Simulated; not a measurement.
# Lattice dynamics of TiO2 (Rutile, P4_2/mnm), part 2 of 2

How does TiO2 (Rutile, P4_2/mnm) vibrate, and is this structure a minimum?

DFT PBE, scalar-relativistic, plane waves, PAW.

So far. Step 3 (Tight relaxation): The largest force component left is 0.40 meV/Å and the pressure is 0.004 GPa, within the tolerances set. The cell now holds 10.65 Å³/atom. The relaxed cell has a = 4.643, c = 2.964 Å (conventional setting).

## (4) Zone-centre response

The zone centre is the only wavevector solved here; it holds the modes that light can see, as far as symmetry allows. The response to a homogeneous field gives the Born charges and the dielectric tensor.

input.yaml

```yaml
crystal:
  lattice:
    - [4.6434090493, 0.0, 0.0]
    - [0.0, 4.6434090493, 0.0]
    - [0.0, 0.0, 2.9638325412]
  atoms:
    - { symbol: Ti, position: [0.0, 0.0, 0.0] }
    - { symbol: Ti, position: [0.5, 0.5, 0.5] }
    - { symbol: O, position: [0.305125309, 0.305125309, 0.0] }
    - { symbol: O, position: [0.194874691, 0.805125309, 0.5] }
    - { symbol: O, position: [0.694874691, 0.694874691, 0.0] }
    - { symbol: O, position: [0.805125309, 0.194874691, 0.5] }
kpoints:
  mp_grid: { grid: [6, 6, 8] }
hamiltonian:
  xc: pbe
scf:
  occupations: { method: fixed }
output:
  eigenvalues: true
phonons:
  method: dfpt
  dielectric: true
  rigid_motions: translations
```

Command:

```sh
> dft run input.yaml --threads 4 --pin off --max-ram 8192MiB --backend cpu --events-out ev --progress --plain --runs-dir out
```

Numbers of over 12 decimals in the logs are rounded to 6 here.

The program printed:

```text
[...]
Crystal: 6 atoms, lattice volume = 63.904 Å³
Basis set: ecut = 420 eV, 1241 PW (Γ), exchange–correlation on 64×64×40 points (8 copies of the dense FFT grid, shifted against one another)
Bands: 30, of which v1, the nominal top of the filled ones, is band 24 counted from 1 (23 counted from 0)
Symmetry: 16 space group operations
k-points: 148 of 288 (irreducible under 1 space group operation, time reversal used)
[...]
SCF iter   1: F=—  HF=-7277.304076 eV  |F-HF|=—  |Δ(HF+E_count)|=         —  Δρ=2.28e-3  dr2=2.16e-3  ethr=1.77e-3  ⟨swp⟩=3.8  Hψ=16541  notcnv=0  defer=309
[...]
SCF iter   8: F=-7277.305152 eV  HF=-7277.305152 eV  |F-HF|=1.36e-10  |Δ(HF+E_count)|=   5.07e-9  Δρ=3.93e-7  dr2=7.09e-11  ethr=1.00e-12  ⟨swp⟩=9.9  Hψ=27002  notcnv=0
SCF 1 converged in 8 iterations: F = -7277.305152 eV  dr2 = 7.09e-11
[...]
DFPT response loops at Γ: preconditioner auto → Resta (q_TF=auto, 2.601 Å⁻¹)  ε∞=5.7 (no band partly filled); β = 1.00, the filter's whole step (`scf.mixing.beta` (0.50) is not read by the response loops at its default; to damp them type it under 1.00, their step now; it binds the ground state too); Broyden in place of MSR1
── the response to a field inside a basis, on 6×6×8 k-points: an SCF that follows is theirs, and a resumed run solves both again ──
Bands: 25, of which v1, the nominal top of the filled ones, is band 24 counted from 1 (23 counted from 0)
k-points: 24 of 288
[...]
Eigensolver: Dense (24 Hₖ)
SCF iter   1: F=—  HF=-7277.292819 eV  |F-HF|=—  |Δ(HF+E_count)|=         —  Δρ=5.05e-4  dr2=2.95e-5  ethr=1.00e-1
[...]
SCF iter   4: F=-7277.292828 eV  HF=-7277.292828 eV  |F-HF|=3.31e-9  |Δ(HF+E_count)|=   5.17e-7  Δρ=1.47e-5  dr2=7.67e-8  ethr=5.77e-9
SCF 1 converged in 4 iterations: F = -7277.292828 eV  dr2 = 7.67e-8
[...]
SCF converged after 8 iterations
Free energy (F): -7277.305152 eV
[...]
Internal energy: -7277.305152 eV  (E = F + TS)
E sigma→0 (E₀):  -7277.305152 eV
Fermi energy:    8.760843 eV
[...]
--- Band table (eV; the first three rows and the last of 148) ---
  k-point 0: bands = [... 20 lower, 8.0999, 8.3339, 8.3339, 8.7608, 10.6203, 10.9048, 11.1734, 11.2493, ... 2 higher]
  k-point 1: bands = [... 20 lower, 7.4831, 8.0337, 8.0337, 8.6973, 10.9791, 11.0463, 11.0677, 11.4377, ... 2 higher]
  k-point 2: bands = [... 20 lower, 7.0267, 7.3193, 7.3193, 8.3546, 10.9643, 11.2866, 11.5658, 11.8505, ... 2 higher]
  k-point 147: bands = [... 20 lower, 7.5530, 7.5530, 8.0948, 8.0948, 11.3166, 11.3166, 11.9303, 11.9303, ... 2 higher]
--- Phonons (Γ-DFPT): 4 representative perturbations + reference, on 148 of 288 k-points (Σ response iterations 15) ---
  k mesh reduced under 1 symmetry operation, with k and −k counted as one. Each operation leaves every solved perturbation unchanged. A smaller set is not considered because the run solves the response to a homogeneous field
  ASR residual: 1.434e-4 → 0.000e0 eV/Å²; symmetrization residual: 3.698e-6 eV/Å²
  ASR residual per site (eV/Å²): 1.07e-4 1.07e-4 1.43e-4 1.43e-4 1.43e-4 1.43e-4
  Γ frequencies (cm⁻¹): -107.16 -74.42 -74.42 -37.74 0.00 0.00 0.00 150.13 354.56 354.56 356.04 417.31 428.96 428.96 469.19 469.19 566.69 770.67
  ε∞ (high-frequency dielectric tensor):
        7.320218     0.000000     0.000000
        0.000000     7.320218     0.000000
        0.000000     0.000000     8.901063
  softest optical mode at Γ: -107.16 cm⁻¹; the repairs (sum rule, projections) moved no ω² at Γ by more than (1.89 cm⁻¹)²
  Born effective charges Z* (e; rows j = field, columns β = displacement):
    site 0:
         6.21209    1.01370    0.00000
         1.01370    6.21209    0.00000
         0.00000    0.00000    7.74019
    site 1:
         6.21209   -1.01370    0.00000
        -1.01370    6.21209    0.00000
         0.00000    0.00000    7.74019
    site 2:
        -3.10604   -1.77358   -0.00000
        -1.77358   -3.10604   -0.00000
        -0.00000   -0.00000   -3.87009
    site 3:
        -3.10604    1.77358    0.00000
         1.77358   -3.10604   -0.00000
        -0.00000   -0.00000   -3.87009
    site 4:
        -3.10604   -1.77358   -0.00000
        -1.77358   -3.10604   -0.00000
        -0.00000   -0.00000   -3.87009
    site 5:
        -3.10604    1.77358    0.00000
         1.77358   -3.10604   -0.00000
        -0.00000   -0.00000   -3.87009
  Z* charge neutrality: 6.642e-3 e pre-enforcement
  solved inside a basis spanned on kpoints, on 6×6×8 k-points, its susceptibility summed on 8×8×12: ε∞ is read to err by 2.7e-2, Z* by 4.0e-2 e (field_mesh: kpoints solves on kpoints); Z* is corrected for what the basis lacks
  optical modes at Γ without the LO–TO term, one row a degenerate level:
      ω (cm⁻¹)  modes    IR ((D/Å)²/amu)
       -107.16      1           144.1427
        -74.42      2           191.2694
        -37.74      1             0.0000
        150.13      1             0.0000
        354.56      2             3.1768
        356.04      1             0.0000
        417.31      1             0.0000
        428.96      2             0.0000
        469.19      2            29.5152
        566.69      1             0.0000
        770.67      1             0.0000
  optical modes at Γ + LO–TO along q̂ = [1.0000, 0.0000, 0.0000]:
      ω (cm⁻¹)  modes    IR ((D/Å)²/amu)
       -107.16      1           144.1427
        -74.42      1            95.6347
        -37.74      1             0.0000
        150.13      1             0.0000
        348.66      1             0.4812
        354.56      1             1.5884
        356.04      1             0.0000
        417.31      1             0.0000
[...]
optical modes at Γ + LO–TO along q̂ = [0.0000, 1.0000, 0.0000]:
      ω (cm⁻¹)  modes    IR ((D/Å)²/amu)
[...]
770.67      1             0.0000
  optical modes at Γ + LO–TO along q̂ = [0.0000, 0.0000, 1.0000]:
      ω (cm⁻¹)  modes    IR ((D/Å)²/amu)
        -74.42      2           191.2694
        -37.74      1             0.0000
        150.13      1             0.0000
        354.56      2             3.1768
        356.04      1             0.0000
        417.31      1             0.0000
        428.96      2             0.0000
        469.19      2            29.5152
        566.69      1             0.0000
        727.32      1           144.1427
        770.67      1             0.0000
```

Run time: 2.8 min. Hardware: 4 threads of Intel Xeon at 2.50GHz (Skylake/Cascade Lake), shared host; peak memory 1.5 GiB; 8 min of CPU time.

This step gave:

| Property | Result |
| --- | --- |
| sum-rule residual before enforcement | 1.43e-4 eV/Å² |
| miss of the charge sum rule | 0.006642 e |
| estimated error of the dielectric tensor | 0.02699 |
| estimated error of the Born charges | 0.04013 e |
| point group | 4/mmm |
| highest optical mode at the zone centre (no LO-TO term) | 770.7 cm⁻¹ |
| lowest optical zone-centre mode | -107.2 cm⁻¹ |
| mean high-frequency dielectric constant | 7.847 |
| largest Born charge (third of the trace) | 6.721 e |
| top of the zone-centre spectrum with the field | 770.7 cm⁻¹ |

Without the LO-TO term. Patterns of degenerate modes are one choice out of their space. Modes at Γ, with each element's share of the kinetic energy (negative means imaginary):

```csv
mode,frequency (cm⁻¹),symmetry,Ti %,O %
1,-107.2,A2u,40,60
2,-74.4,Eu,45,55
3,-74.4,Eu,45,55
4,-37.7,B1u,100,0
5,0.0,acoustic,60,40
6,0.0,acoustic,60,40
7,0.0,acoustic,60,40
8,150.1,B1g,0,100
9,354.6,Eu,43,57
10,354.6,Eu,43,57
11,356.0,B1u,0,100
12,417.3,A2g,0,100
13,429.0,Eg,0,100
14,429.0,Eg,0,100
15,469.2,Eu,52,48
16,469.2,Eu,52,48
17,566.7,A1g,0,100
18,770.7,B2g,0,100
```

Displacements in mode 1 (-107.2 cm⁻¹), the largest set to 1:
```
Ti1  0.00  0.00  0.67
Ti2  0.00  0.00  0.67
O3   0.00  0.00 -1.00
O4   0.00  0.00 -1.00
O5   0.00  0.00 -1.00
O6   0.00  0.00 -1.00
```

Displacements in mode 10 (354.6 cm⁻¹), the largest set to 1:
```
Ti1  0.71 -0.33  0.00
Ti2 -0.63 -0.01  0.00
O3  -1.00  0.48  0.00
O4   0.88  0.03  0.00
O5  -1.00  0.48  0.00
O6   0.88  0.03  0.00
```

Optical modes at the zone centre, without and with the macroscopic field of the longitudinal modes; each column is sorted by frequency, so a row need not hold one and the same mode. Modes with and without the field, by row:

```csv
rank among optical modes,no field (cm⁻¹),"q along (1, 0, 0) (cm⁻¹)","q along (0, 0, 1) (cm⁻¹)"
1,-107.2,-107.2,-74.4
2,-74.4,-74.4,-74.4
3,-74.4,-37.7,-37.7
4,-37.7,150.1,150.1
5,150.1,348.7,354.6
6,354.6,354.6,354.6
7,354.6,356,356
8,356,417.3,417.3
9,417.3,420,429
10,429,429,429
11,429,429,469.2
12,469.2,469.2,469.2
13,469.2,566.7,566.7
14,566.7,743.6,727.3
15,770.7,770.7,770.7
```

Born charge (rows field, columns displacement) (e), principal values of the symmetric part by kind of site:

```csv
atom,atoms with these values,low,middle,high,mean
Ti1,2,5.20,7.23,7.74,6.72
O3,4,-4.88,-3.87,-1.33,-3.36
```

In full for O3:

```
-3.11 -1.77  0.00
-1.77 -3.11  0.00
 0.00  0.00 -3.87
```

High-frequency dielectric tensor:

```
7.32 0.00 0.00
0.00 7.32 0.00
0.00 0.00 8.90
```

Transverse modes; imaginary modes are left out. Lines of the infrared spectrum (strongest = 100):

```csv
position (cm⁻¹),relative intensity
150,0.0
355,11
356,0.0
417,0.0
429,0.0
469,100
567,0.0
771,0.0
```

Before it was imposed, the acoustic sum rule was missed by 1.4e-4 eV/Å² and the charge sum rule by 0.0066 e. Small misses are needed for a sound result but don't prove that mesh and cutoff are converged. The lowest optical mode is imaginary, 107.2i cm⁻¹, so the energy falls along it.

## (5) Results

| Quantity | Value |
| --- | --- |
| space group after relaxation (within 0.01 Å) | P4_2/mnm |
| volume per atom | 10.7 Å³ |
| gap on the k-mesh | 1.86 eV |
| highest optical mode at the zone centre (no LO-TO term) | 771 cm⁻¹ |
| top of the zone-centre spectrum with the field | 771 cm⁻¹ |
| lowest optical zone-centre mode | -107 cm⁻¹ |
| mean high-frequency dielectric constant | 7.85 |
| largest Born charge (third of the trace) | 6.72 e |
| imaginary modes at Γ (the only wavevector solved) | yes |

What this shows: A zone-centre mode is imaginary (107.2i cm⁻¹), so this structure is not a minimum of the energy. Without the field, the optical modes at Γ span -107 to 771 cm⁻¹ (negative means imaginary). No dispersion was computed. The highest mode in this list at Γ, 770.7 cm⁻¹, is mostly motion of O (100 % of the kinetic energy). The macroscopic field leaves the top of the zone-centre spectrum where it is. Among the real modes, the strongest infrared line is at 469 cm⁻¹. These are harmonic frequencies at zero temperature: anharmonic shifts, linewidths and thermal expansion are left out.

Calculation against experiment:

```
                 quantity  measured         PBE, PAW
   lattice constant a (Å)     4.594   4.643 (+1.1 %)
   lattice constant c (Å)     2.959   2.964 (+0.2 %)
band gap (least gap) (eV)      3.03  1.86 (-1.17 eV)
```

Measured values from arxiv:2005.06543 (2020) and arxiv:1612.05679 (2016).

How well it matches: The lattice constant a is off by +1.1 %: fair agreement. The lattice constant c is off by +0.2 %: good agreement. The band gap is off by -1.17 eV: a clear miss. Local and semilocal functionals usually give gaps below the measured ones. Zero-point and thermal motion shift the measured gap. The grades are ours: good and fair within 0.7 and 1.5 % for the lattice constant a and 0.8 and 2 % for the lattice constant c. For lattice constants the calculation has a static lattice, without zero-point motion or thermal expansion.

[Logs are printed without paths, hosts, clocks, repeated set-up lines and the standing remarks that a program may print on its own settings, such as how far it seeks lower states.]

[Hosts, paths, dates, database ids (printed as entryN), source tags and the programs' standing remarks are cut or masked in the printed files.]
